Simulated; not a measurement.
**CsI (Pm-3m): refractive index against wavelength**

The refractive index of CsI (Pm-3m) below the direct gap (3.97 eV on the mesh) is read from one computed spectrum, n = √(Re ε).

Cell: a, b, c = 4.567, 4.567, 4.567 Å (primitive vectors), 2 atoms.

Method: PBE, independent particles, k-mesh 8×8×8 with interpolation inside its cells, Gaussian parameter 0.15 eV.

Launch of the response step: `dft run input.yaml --threads 4 --pin off --max-ram 8192MiB --backend cpu --events-out ev --progress --plain --runs-dir out`. The run took 12 s, on 4 threads of Arm Neoverse V1, on a shared host.

| wavelength (nm) | photon energy E (eV) | n |
| --- | --- | --- |
| 1310 | 0.946 | 1.9434 |
| 1064 | 1.165 | 1.9504 |
| 850 | 1.459 | 1.9624 |
| 700 | 1.771 | 1.9790 |
| 633 | 1.959 | 1.9910 |
| 532 | 2.331 | 2.0204 |
| 450 | 2.755 | ? |

In the single-oscillator model n² − 1 = E₀E_d/(E₀² − E²), so 1/(n² − 1) = E₀/E_d − E²/(E₀E_d) is linear in E².

Working, on the rows shown:

| x = E² (eV²) | y = 1/(n² − 1) |
| --- | --- |
| 0.895757 | 0.360126 |
| 1.35784 | 0.356626 |
| 2.12762 | 0.350752 |
| 3.13716 | 0.342884 |
| 3.83641 | 0.337373 |
| 5.43137 | 0.324463 |

Means: x̄ = 2.7977, ȳ = 0.34537. Σ(x − x̄)(y − ȳ) = -0.1121, Σ(x − x̄)² = 14.27. Slope = -0.1121 / 14.27 = -0.007855; intercept = ȳ − slope · x̄ = 0.36735. Turned back into n, the line misses the rows shown by at most 0.00052.

Task: Fill in the last column of the withheld row.

Result: At x = 7.5912 the line gives y = 0.30772, that is 2.0615. The run gave 2.0654, so the extrapolation is off by 0.0039, 3 % of the range in the table.

Refitted with all rows, the slope is -0.008039 and the intercept 0.36777. These give E₀ = √(intercept/−slope) = 6.76 eV and E_d = E₀/intercept = 18.4 eV; E₀ is 1.7 times the direct gap. The electronic limit at long wavelengths, without lattice vibrations, is n = √(1 + 1/intercept) = 1.928. Excitons are left out and so are local fields; PBE gaps are as a rule too small. Spin-orbit coupling is left out.
